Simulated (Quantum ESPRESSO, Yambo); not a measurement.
Two runs on FeS2 (Marcasite).

```xyz
6
Lattice="4.4446 0.0000 0.0000 0.0000 5.4246 0.0000 0.0000 0.0000 3.3864" Properties=species:S:1:pos:R:3 pbc="T T T"
Fe    0.0000    0.0000    0.0000
Fe    2.2223    2.7123    1.6932
S     0.9191    2.0334    0.0000
S     3.5255    3.3912    0.0000
S     3.1414    0.6789    1.6932
S     1.3032    4.7457    1.6932
```

Geometry: measured (diffraction); atoms relaxed with PBE. The runs that relaxed it are not among those shown.

The first (Yambo, G0W0 on PBE, norm-conserving files, 4×2×4 mesh, 166 bands, screening to 136.1 eV, Godby-Needs plasmon pole) moved the gap on the mesh from 0.82 eV to 0.30 eV.

**Question.** What gap does the second give (Yambo, one-shot COHSEX on PBE, norm-conserving files, 4×2×4 mesh, 166 bands, screening to 136.1 eV, static)?

0.31 eV, that is +0.01 eV from the first. The static limit lacks the factor Z and usually overshoots.

In the one-shot COHSEX run levels were corrected at 3 k points alone, so a gap called «on the mesh» is the least over those, and an edge elsewhere would be missed.

The 4×2×4 mesh is coarse for this cell, which bears on the long-range parts of exchange and screening.

Measured cost of this study's runs, whether or not they are used above (PBE, FeS2, 6 atoms, cutoff 82 Ry), on shared hosts:

| program | run | k-mesh | bands | hardware | wall time |
| --- | --- | --- | --- | --- | --- |
| Quantum ESPRESSO's pw.x | SCF | 6×4×6 | – | 4 MPI ranks of Arm Neoverse V1 | 79 s |
| Quantum ESPRESSO's pw.x | states at fixed density | 4×2×4 | 368 | 4 MPI ranks of Arm Neoverse V1 | 3.4 min |

Each time is that of one step. Some steps read the files of earlier runs, which need not all be listed here.

[Paths, hosts, dates, memory and timing lines, banners, echoed tables and standing remarks are left out of the program output.]

[Logs are printed without paths, hosts, clocks, repeated set-up lines and the standing remarks that a program may print on its own settings, such as how far it seeks lower states.]

[Runs of the session that timed out or met a known fault of the program may be left out.]

[Hosts, paths, dates, database ids (printed as entryN), source tags and the programs' standing remarks are cut or masked in the printed files.]

[This study's Quantum ESPRESSO runs used version 7.5.]
